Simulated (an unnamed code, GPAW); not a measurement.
# Optical response of a layer of HfTe2 (model structure), part 2 of 2

Wanted: the polarisability per area and the absorbance of a HfTe2 (model structure) sheet. The cell was made here by substitution or stacking, whether or not such a phase is known. The cell is first relaxed with the unnamed code.

GPAW 26.7.0; DFT, PBE, plane-wave PAW (GPAW data sets), scalar-relativistic, RPA, optical limit.

So far: The starting structure; Relaxation.

**3. Ground state**

First the ground state: is it a metal or has it a gap?

This step: DFT, PBE, plane-wave PAW (GPAW data sets), scalar-relativistic, ground state (GPAW 26.7.0).

The cell differs from the one that the last finished run ended in (c 30.842 → 19.415 Å).

The input, gs.py:

```python
from ase import Atoms
from ase.dft.bandgap import bandgap
from gpaw import GPAW, PW, FermiDirac

atoms = Atoms(['Hf', 'Te', 'Te'],
              cell=[[3.972248201989, -0.000000002893, 0.000000000000],
                    [1.986124103500, 3.440067851613, 0.000000000000],
                    [0.000000000000, 0.000000000000, 19.415348800000]],
              scaled_positions=[[0.333333333333, 0.333333333333, 0.500000000000],
                                [0.000000000000, 0.000000000000, 0.591374571800],
                                [0.666666666667, 0.666666666667, 0.408625428200]],
              pbc=[True, True, False])
atoms.calc = GPAW(mode=PW(400), xc='PBE', kpts={'size': (7, 7, 1), 'gamma': True},
                  occupations=FermiDirac(0.05), maxiter=150, txt='gs.txt')
print('energy (eV)', atoms.get_potential_energy())
print('Fermi level (eV)', atoms.calc.get_fermi_level())
print('valence electrons', atoms.calc.get_number_of_electrons())
print('gap (eV)', bandgap(atoms.calc, output=None)[0])
print('direct gap (eV)', bandgap(atoms.calc, direct=True, output=None)[0])
atoms.calc.write('gs.gpw')
```

Started as:

```sh
$ OMP_NUM_THREADS=1 python gs.py
```

Numbers of over 12 decimals in the logs are rounded to 6 here.

The log of the run:

```text
__  _  _
 | _ |_)|_||  |
 |__||  | ||/\| - 26.7.0

Versions:
  Python: 3.12.14
  ASE:    3.29.0
  Numpy:  2.5.5
  Scipy:  1.18.1
  Libxc:  7.0.0

Input parameters:
  mode=PW(ecut=400.0),
  kpts=MonkhorstPack(size=(7, 7, 1), gamma=True),
  maxiter=150,
  occupations=Occupations(name='fermi-dirac', width=0.05, fixmagmom=False),
  xc=XC(name='PBE')

Diagonalizing LCAO Hamiltonian
Converting LCAO to pw mode

       Te

             Hf
                   Te

Atoms  # Å, Bohr magnetons
|   | symbol |        x |        y |         z |    initial magnetic moments |
| 0 |     Hf | 1.986124 | 1.146689 |  9.707674 | ( 0.0000,  0.0000,  0.0000) |
| 1 |     Te | 0.000000 | 0.000000 | 11.481744 | ( 0.0000,  0.0000,  0.0000) |
| 2 |     Te | 3.972248 | 2.293379 |  7.933605 | ( 0.0000,  0.0000,  0.0000) |

Unit cell  # Å
| periodic |        x |         y |         z |   lengths |    angles |
|      yes | 3.972248 | -0.000000 |  0.000000 |  3.972248 | 90.000000 |
|      yes | 1.986124 |  3.440068 |  0.000000 |  3.972248 | 90.000000 |
|       no | 0.000000 |  0.000000 | 19.415349 | 19.415349 | 60.000000 |

Number of symmetries: 6
Symmetry operations  # r_c * U_cc + t_c -> r_c
|   | kind |            matrix            |
| 0 |  E   |  1, 0, 0,  0, 1, 0,  0, 0, 1 |
| 1 |  σ   |  1,-1, 0,  0,-1, 0,  0, 0, 1 |
| 2 |  σ   |  0, 1, 0,  1, 0, 0,  0, 0, 1 |
| 3 |  C3  |  0,-1, 0,  1,-1, 0,  0, 0, 1 |
| 4 |  C3  | -1, 1, 0, -1, 0, 0,  0, 0, 1 |
| 5 |  σ   | -1, 0, 0, -1, 1, 0,  0, 0, 1 |

BZ-sampling:
  Number of BZ points: 49
  Number of IBZ points: 8

  Monkhorst-Pack size: [7, 7, 1]
  Monkhorst-Pack shift: [0, 0, 0]

K-points  # in reciprocal-cell coordinates
|   |                                coordinates |     weight |
| 0 | (  0.00000000,   0.00000000,   0.00000000) | 0.02040816 |
| 1 | (  0.14285714,   0.14285714,   0.00000000) | 0.12244898 |
| 2 | (  0.28571429,   0.14285714,   0.00000000) | 0.12244898 |
| 3 | (  0.28571429,   0.28571429,   0.00000000) | 0.12244898 |
| 4 | (  0.42857143,  -0.28571429,   0.00000000) | 0.12244898 |
| 5 | (  0.42857143,  -0.14285714,   0.00000000) | 0.12244898 |
| 6 | (  0.42857143,   0.28571429,   0.00000000) | 0.24489796 |
| 7 | (  0.42857143,   0.42857143,   0.00000000) | 0.12244898 |

Plane wave coefficients: 4851
Cutoff: 400.0 eV

Spin-components: 1 (collinear spins)
Bands:           19
Projectors:      16
Spin-degeneracy: 2
Datatype:        complex128

Parallelization:
  kpt:    1
  domain: 1
  band:   1

Density:
  Valence electrons: 24.0
  Components: 1
  Grid points: [20 20 90]
  Charge: 0.0  # |e|

Potential:
  Grid points: [20 20 90]

species:
  Hf:
    name:    Hafnium
    id:
    Z:       72.0
    valence: 12
    core:    60
    charge:  0.0  # [|e|]
    compensation charges:
      type: gauss
      rc: 0.41  # [Å]
      lmax: 2
    cutoffs:
      filter: 2.36  # [Å]
      core: 4.02  # [Å]
    projectors
    | kind |    occ | energy [eV] | rcut [Å] |
    |   5s |  2.000 |     -66.831 |    1.397 |
    |   6s |  2.000 |      -5.097 |    1.397 |
    |   5p |  6.000 |     -35.599 |    1.307 |
    |   6p |  0.000 |      -1.401 |    1.307 |
    |   5d |  2.000 |      -2.699 |    1.334 |
    |    d |        |      24.513 |    1.334 |

    Using partial waves for Hf as LCAO basis

  Te:
    name:    Tellurium
    id:
    Z:       52.0
    valence: 6
    core:    46
    charge:  0.0  # [|e|]
    compensation charges:
      type: gauss
      rc: 0.36  # [Å]
      lmax: 2
    cutoffs:
      filter: 2.09  # [Å]
      core: 3.17  # [Å]
    projectors
    | kind |    occ | energy [eV] | rcut [Å] |
    |   5s |  2.000 |     -15.089 |    1.180 |
    |   5p |  4.000 |      -5.955 |    1.196 |
    |    s |        |      12.123 |    1.180 |
    |    p |        |      21.256 |    1.196 |
    |    d |        |       0.000 |    1.238 |

    Using partial waves for Te as LCAO basis

Reference energy: -779467.482143  # eV

eigensolver:
  PPCG
  Converge bands: occupied
  niter=2

density mixing:
  MSR1-Mixer
  Pratt-step length: 0.05
  Maximum mixing coefficient: 0.75
  Old densities: 10
  SVD Regularization: 0.005
  Good broyden scale: 1.0
  Trust region scale: 1.0
  Backstep threshold: 4.0
  History deletion threshold: 6.0
  Fourier metric: weight=20.0, sigma=0.015

occupation numbers:
  Fermi-Dirac:
    width: 0.0500  # eV

poisson solver:
  ecut: 3200.0  # eV

xc functional:
  name: PBE with 2 nearest neighbor stencil

convergence criteria:
- Maximum [total energy] change in last 3 cyles: 0.0005 eV / valence electron
- Maximum integral of absolute [dens]ity change: 0.0001 electrons / valence electron
- Maximum integral of absolute [eigenst]ate change: 4e-08 eV^2 / valence electron
maximum number of iterations: 150

SCF iterations
|iter     |      energy | eigst |  dens |
|iter:   1||  -16.619822 | -0.24 |       |
|iter:   2||  -16.555306 | -1.95 | -1.13 |
|iter:   3||  -16.387454 | -1.55 | -1.18 |
|iter:   4||  -16.372064 | -2.22 | -1.53 |
|iter:   5||  -16.373777 | -3.17 | -1.90 |
|iter:   6||  -16.373098c| -3.50 | -2.21 |
|iter:   7||  -16.373155c| -4.34 | -3.06 |
|iter:   8||  -16.373141c| -4.82 | -3.38 |
|iter:   9||  -16.373131c| -5.34 | -3.56 |
|iter:  10||  -16.373131c| -5.79 | -4.27c|
|iter:  11||  -16.373131c| -6.27 | -5.16c|
|iter:  12||  -16.373132c| -6.69 | -5.52c|
|iter:  13||  -16.373132c| -7.14 | -5.93c|
|iter:  14||  -16.373132c| -7.48c| -6.36c|

Converged in 14 steps
Energy contributions relative to reference atoms: (reference = -779467.482143)

Energy contributions:
  Kinetic:          22.888355
  Coulomb:         -24.503479
  Zero:             -0.158002
  External:          0.000000
  Xc:              -14.595932
  Entropy:          -0.008146
  Spinorbit:         0.000000
  ----------------------------
  Free energy:     -16.377204
  Extrapolated:    -16.373132

dipole moment: (-25.726375, -14.853130, -0.000631)  # |e|*Ang

Fermi level: -0.907
Eigenvalues  # (at kpt = [0.000, 0.000, 0.000])
| band index |      eig [eV] | occ [0-2] |
|          0 |       -63.790 |     2.000 |
|        ... |               |           |
|          2 |       -32.565 |     2.000 |
|          3 |       -32.560 |     2.000 |
|          4 |       -12.802 |     2.000 |
|          5 |       -11.827 |     2.000 |
|          6 |        -5.345 |     2.000 |
|          7 |        -2.946 |     2.000 |
|          8 |        -2.946 |     2.000 |
|          9 |        -2.327 |     2.000 |
|         10 |        -0.582 |     0.003 |
|         11 |        -0.582 |     0.003 |
|         12 |         0.009 |     0.000 |
|         13 |         0.009 |     0.000 |
|         14 |         0.088 |     0.000 |
|         15 |         2.874 |     0.000 |
|         16 |         3.201 |     0.000 |
|         17 |         3.201 |     0.000 |
|         18 |         3.508 |     0.000 |

No gap
No difference between direct/indirect transitions
vacuum-level: 3.856  # V

--- standard output ---
energy (eV) -16.373132
Fermi level (eV) -0.907457
valence electrons 24.0
gap (eV) 0.0
direct gap (eV) 0.0
```

This step gave:

| Quantity | Value |
| --- | --- |
| energy | -16.37 eV |
| Fermi energy | -0.9075 eV |
| electrons | 24 |

There are states at the Fermi level within the smearing, so the occupations stay smeared and the carriers get a Drude term.

**4. Bands for the response**

The response needs many more empty bands than the density does.

This step: DFT, PBE, plane-wave PAW (GPAW data sets), scalar-relativistic, bands at fixed density (GPAW 26.7.0).

The input, nscf.py:

```python
from ase.dft.bandgap import bandgap
from gpaw import GPAW, FermiDirac

calc = GPAW('gs.gpw').fixed_density(kpts={'size': (24, 24, 1), 'gamma': True}, nbands=60, convergence={'bands': 54},
                                    occupations=FermiDirac(0.05), txt='nscf.txt')
print('gap (eV)', bandgap(calc, output=None)[0])
print('direct gap (eV)', bandgap(calc, direct=True, output=None)[0])
print('top band over the Fermi level (eV)', min(calc.get_eigenvalues(kpt=k)[53] for k in range(len(calc.get_ibz_k_points()))) - calc.get_fermi_level())
calc.write('full.gpw', mode='all')
```

Started as:

```sh
$ OMP_NUM_THREADS=1 python nscf.py
```

The log of the run:

```text
Diagonalizing LCAO Hamiltonian
Converting LCAO to pw mode
convergence criteria:
- Maximum integral of absolute [eigenst]ate change: 4e-08 eV^2 / valence electron
maximum number of iterations: 150

SCF iterations
|iter     |      energy | eigst |  dens |
|iter:   1||             | +3.49 |       |
|iter:   2||             | +2.16 |       |
|iter:   3||             | +1.22 |       |
|iter:   4||             | +0.07 |       |
|iter:   5||             | -0.84 |       |
|iter:   6||             | -1.73 |       |
|iter:   7||             | -2.42 |       |
|iter:   8||             | -3.20 |       |
|iter:   9||             | -3.85 |       |
|iter:  10||             | -4.59 |       |
|iter:  11||             | -5.21 |       |
|iter:  12||             | -5.93 |       |
|iter:  13||             | -6.49 |       |
|iter:  14||             | -7.06 |       |
|iter:  15||             | -7.44c|       |
SCF steps: 15
  __  _  _
 | _ |_)|_||  |
 |__||  | ||/\| - 26.7.0

Versions:
  Python: 3.12.14
  ASE:    3.29.0
  Numpy:  2.5.5
  Scipy:  1.18.1
  Libxc:  7.0.0

Input parameters:
  mode=PW(ecut=400.0),
  convergence={'bands': 54},
  gpts=array([20, 20, 90]),
  kpts=MonkhorstPack(size=(24, 24, 1), gamma=True),
  maxiter=150,
  nbands=60,
  occupations=Occupations(name='fermi-dirac', width=0.05, fixmagmom=False),
  parallel={},
  xc=XC(name='PBE')

--- standard output ---
gap (eV) 0.0
direct gap (eV) 0.0
top band over the Fermi level (eV) 16.455601
```

**5. Dielectric function, RPA**

Local fields let the induced charge screen the field inside the cell, which as a rule lowers ε, most along directions where the density is uneven.

This step: DFT, PBE, plane-wave PAW (GPAW data sets), scalar-relativistic, RPA, optical limit (GPAW 26.7.0).

The input, df.py:

```python
from gpaw.response.df import DielectricFunction

df = DielectricFunction('full.gpw', frequencies={'type': 'nonlinear', 'domega0': 0.03, 'omega2': 8},
                        ecut=50,
                        eta=0.15,
                        nbands=54,
                        truncation='2D',
                        rate=0.03,
                        txt='df.txt')
for direction in ['x', 'z']:
    df.get_polarizability(xc='RPA', direction=direction, filename=f'df_{direction}.csv')
```

Started as:

```sh
$ OMP_NUM_THREADS=1 python df.py
```

The log of the run:

```text
Using integrator: PointIntegrator
NonLinearFrequencyDescriptor(from 0.000 to 81.130 eV, 521 points)
Nonperiodic BCs:  [False False  True]
Using integrator: PointIntegrator
NonLinearFrequencyDescriptor(from 0.000 to 81.130 eV, 521 points)
Nonperiodic BCs:  [False False  True]
Using integrator: PointIntegrator

Calculating chi0 body with:
    Ground state adapter containing:
    Number of spins: 1
    Number of kpoints: 576
    Number of irreducible kpoints: 61
    Number of completely occupied states: 10
    Number of partially occupied states: 13

    Linear response parametrization:
    q_c: [0.0, 0.0, 0.0]
    Number of frequency points: 521
    Planewave cutoff: 50.0
    Number of bands: 54
    Number of planewaves: 203
    Broadening (eta): 0.15

Integrating chi0 body.

Symmetries of q_c:
    Direct symmetries (Uq -> q): 6
    Indirect symmetries (TUq -> q): 6
In total 12 allowed symmetries.

61 groups of equivalent kpoints. 89.409722% reduction.

Integral kind: spectral function

Calculating chi0 optical extensions with:
    Ground state adapter containing:
    Number of spins: 1
    Number of kpoints: 576
    Number of irreducible kpoints: 61
    Number of completely occupied states: 10
    Number of partially occupied states: 13

    Linear response parametrization:
    Number of frequency points: 521
    Planewave cutoff: 50.0
    Number of bands: 54
    Number of planewaves: 203
    Broadening (eta): 0.15
Integrating chi0 head and wings.

Symmetries of q_c:
    Direct symmetries (Uq -> q): 6
    Indirect symmetries (TUq -> q): 6
In total 12 allowed symmetries.

61 groups of equivalent kpoints. 89.409722% reduction.

Integral kind: spectral function wings

Calculating drude chi0 with:
    Number of frequency points:521
    Plasma frequency decay rate: 0.03 eV

    Ground state adapter containing:
    Number of spins: 1
    Number of kpoints: 576
    Number of irreducible kpoints: 61
    Number of completely occupied states: 10
    Number of partially occupied states: 13

Symmetries of q_c:
    Direct symmetries (Uq -> q): 6
    Indirect symmetries (TUq -> q): 6
In total 12 allowed symmetries.

61 groups of equivalent kpoints. 89.409722% reduction.

Integral kind: intraband
Plasma frequency:
[[1.43+0.j 0.  -0.j 0.  -0.j]
 [0.  -0.j 1.43+0.j 0.  -0.j]
 [0.  -0.j 0.  -0.j 0.  +0.j]]
```

This step gave:

- strongest absorbance peak: 5.338 eV
- peak absorbance: 13.91 %

The absorbance of the free sheet, E ∥ x has structure finer than the step of the table below, so its rows give means over 0.5 eV, whole bins alone (the curve runs from 0.305 to 16.4 eV). Peaks (eV: height): 1.38: 12.1, 4.33: 13.4, 5.32: 13.9.

Absorbance of the free sheet, E ∥ x against photon energy; means over each step:

photon energy (eV), absorbance of the free sheet, E ∥ x (%) and a bar from the least value:
```
      1.0        5.9 #########
      1.5        9.4 ###################
      2.0        4.4 ####
      2.5        3.4 #
      3.0        4.0 ###
      3.5        5.7 ########
      4.0        8.8 #################
      4.5       11.8 ##########################
      5.0       11.9 ###########################
      5.5       13.0 ##############################
      6.0       12.8 #############################
      6.5       10.3 ######################
      7.0       10.5 #######################
      7.5       10.1 #####################
      8.0        9.7 ####################
      8.5        8.2 ###############
      9.0        7.3 #############
      9.5        7.2 #############
     10.0        6.8 ###########
     10.5        6.3 ##########
     11.0        5.6 ########
     11.5        5.3 ######
     12.0        5.1 ######
     12.5        4.8 #####
     13.0        4.8 #####
     13.5        4.6 #####
     14.0        3.4 #
     14.5        3.1 
     15.0        3.2 
     15.5        3.5 #
     16.0        3.2
```

The Im polarisability per area by photon energy; read off at these points:

```csv
photon energy (eV),E ∥ x (Å),E ∥ z (Å)
0.50,4.42,4.1e-4
1.00,9.13,8.5e-4
1.35,15.8,0.00138
1.50,12.0,0.00162
2.00,3.91,0.00388
2.50,2.18,0.00841
3.00,2.21,0.0145
3.50,2.71,0.0134
4.00,3.46,0.0114
4.29,5.66,0.0142
4.50,4.63,0.0162
5.00,4.22,0.0247
5.50,4.16,0.0607
6.00,4.00,0.0554
6.50,2.69,0.0496
7.00,2.65,0.0539
7.50,2.33,0.0867
8.00,2.11,0.0613
8.50,1.65,0.0774
9.00,1.33,0.130
9.50,1.30,0.160
10.00,1.16,0.192
10.50,1.03,0.188
11.00,0.866,0.193
11.50,0.759,0.253
12.00,0.724,0.268
12.50,0.627,0.292
13.00,0.613,0.300
13.50,0.586,0.322
14.00,0.387,0.352
14.50,0.353,0.417
15.00,0.341,0.539
15.50,0.365,0.601
16.00,0.321,0.790
```

Table of Re polarisability per area by photon energy:

```csv
photon energy (eV),E ∥ x (Å),E ∥ z (Å)
0.5,-3.13,0.437
1.0,10.8,0.439
1.5,-4.66,0.443
2.0,-1.67,0.448
2.5,0.766,0.455
3.0,1.64,0.455
3.5,2.56,0.459
4.0,3.10,0.469
4.5,0.562,0.483
5.0,0.874,0.507
5.5,-0.501,0.495
6.0,-1.06,0.494
6.5,-1.00,0.502
7.0,-0.966,0.528
7.5,-1.16,0.528
8.0,-1.45,0.546
8.5,-1.33,0.588
9.0,-1.23,0.628
9.5,-1.07,0.607
10.0,-1.14,0.590
10.5,-1.05,0.600
11.0,-1.02,0.631
11.5,-0.896,0.644
12.0,-0.888,0.656
12.5,-0.789,0.627
13.0,-0.793,0.674
13.5,-0.817,0.703
14.0,-0.796,0.744
14.5,-0.681,0.795
15.0,-0.597,0.859
15.5,-0.585,0.809
16.0,-0.592,0.893
```

**6. Outcome**

```json
{
  "strongest absorbance peak": "5.34 eV",
  "peak absorbance": "13.9 %"
}
```

In words: At this level (PBE, RPA) the HfTe2 sheet is metallic or nearly so and absorbs 3.3 % of green light at normal incidence. In the base run the highest peak of the absorbance, the carriers’ rise at the lowest energies apart, is 13.9 % of normally incident light, at 5.34 eV (E ∥ x, up to 16 eV). The carriers' damping of 0.03 eV is typed, not computed; it shapes the response at the lowest energies. Spin-orbit coupling is left out although heavy atoms are present. The sum runs over mesh points, so small or evenly spaced maxima can still be ripples of the mesh. The curves end at 16 eV, about where the summed bands run out. GPAW gives the polarisability directly, with the Coulomb interaction cut off across the sheet. In this version of GPAW the matrix elements of the optical limit are incomplete, which can lower ε − 1 by up to a tenth where first-row anions or d states rule, and shift it by more in d metals. GPAW's carrier term has the form −ωp²/(ω + i·rate)², which damps like twice the rate and fails at low energy, so the curves leave the lowest energies out.

[Machine, clock and banner lines and Python warnings are left out of the logs.]

[Logs are printed without paths, hosts, clocks, repeated set-up lines and the standing remarks that a program may print on its own settings, such as how far it seeks lower states.]

[Hosts, paths, dates, database ids (printed as entryN), source tags and the programs' standing remarks are cut or masked in the printed files.]
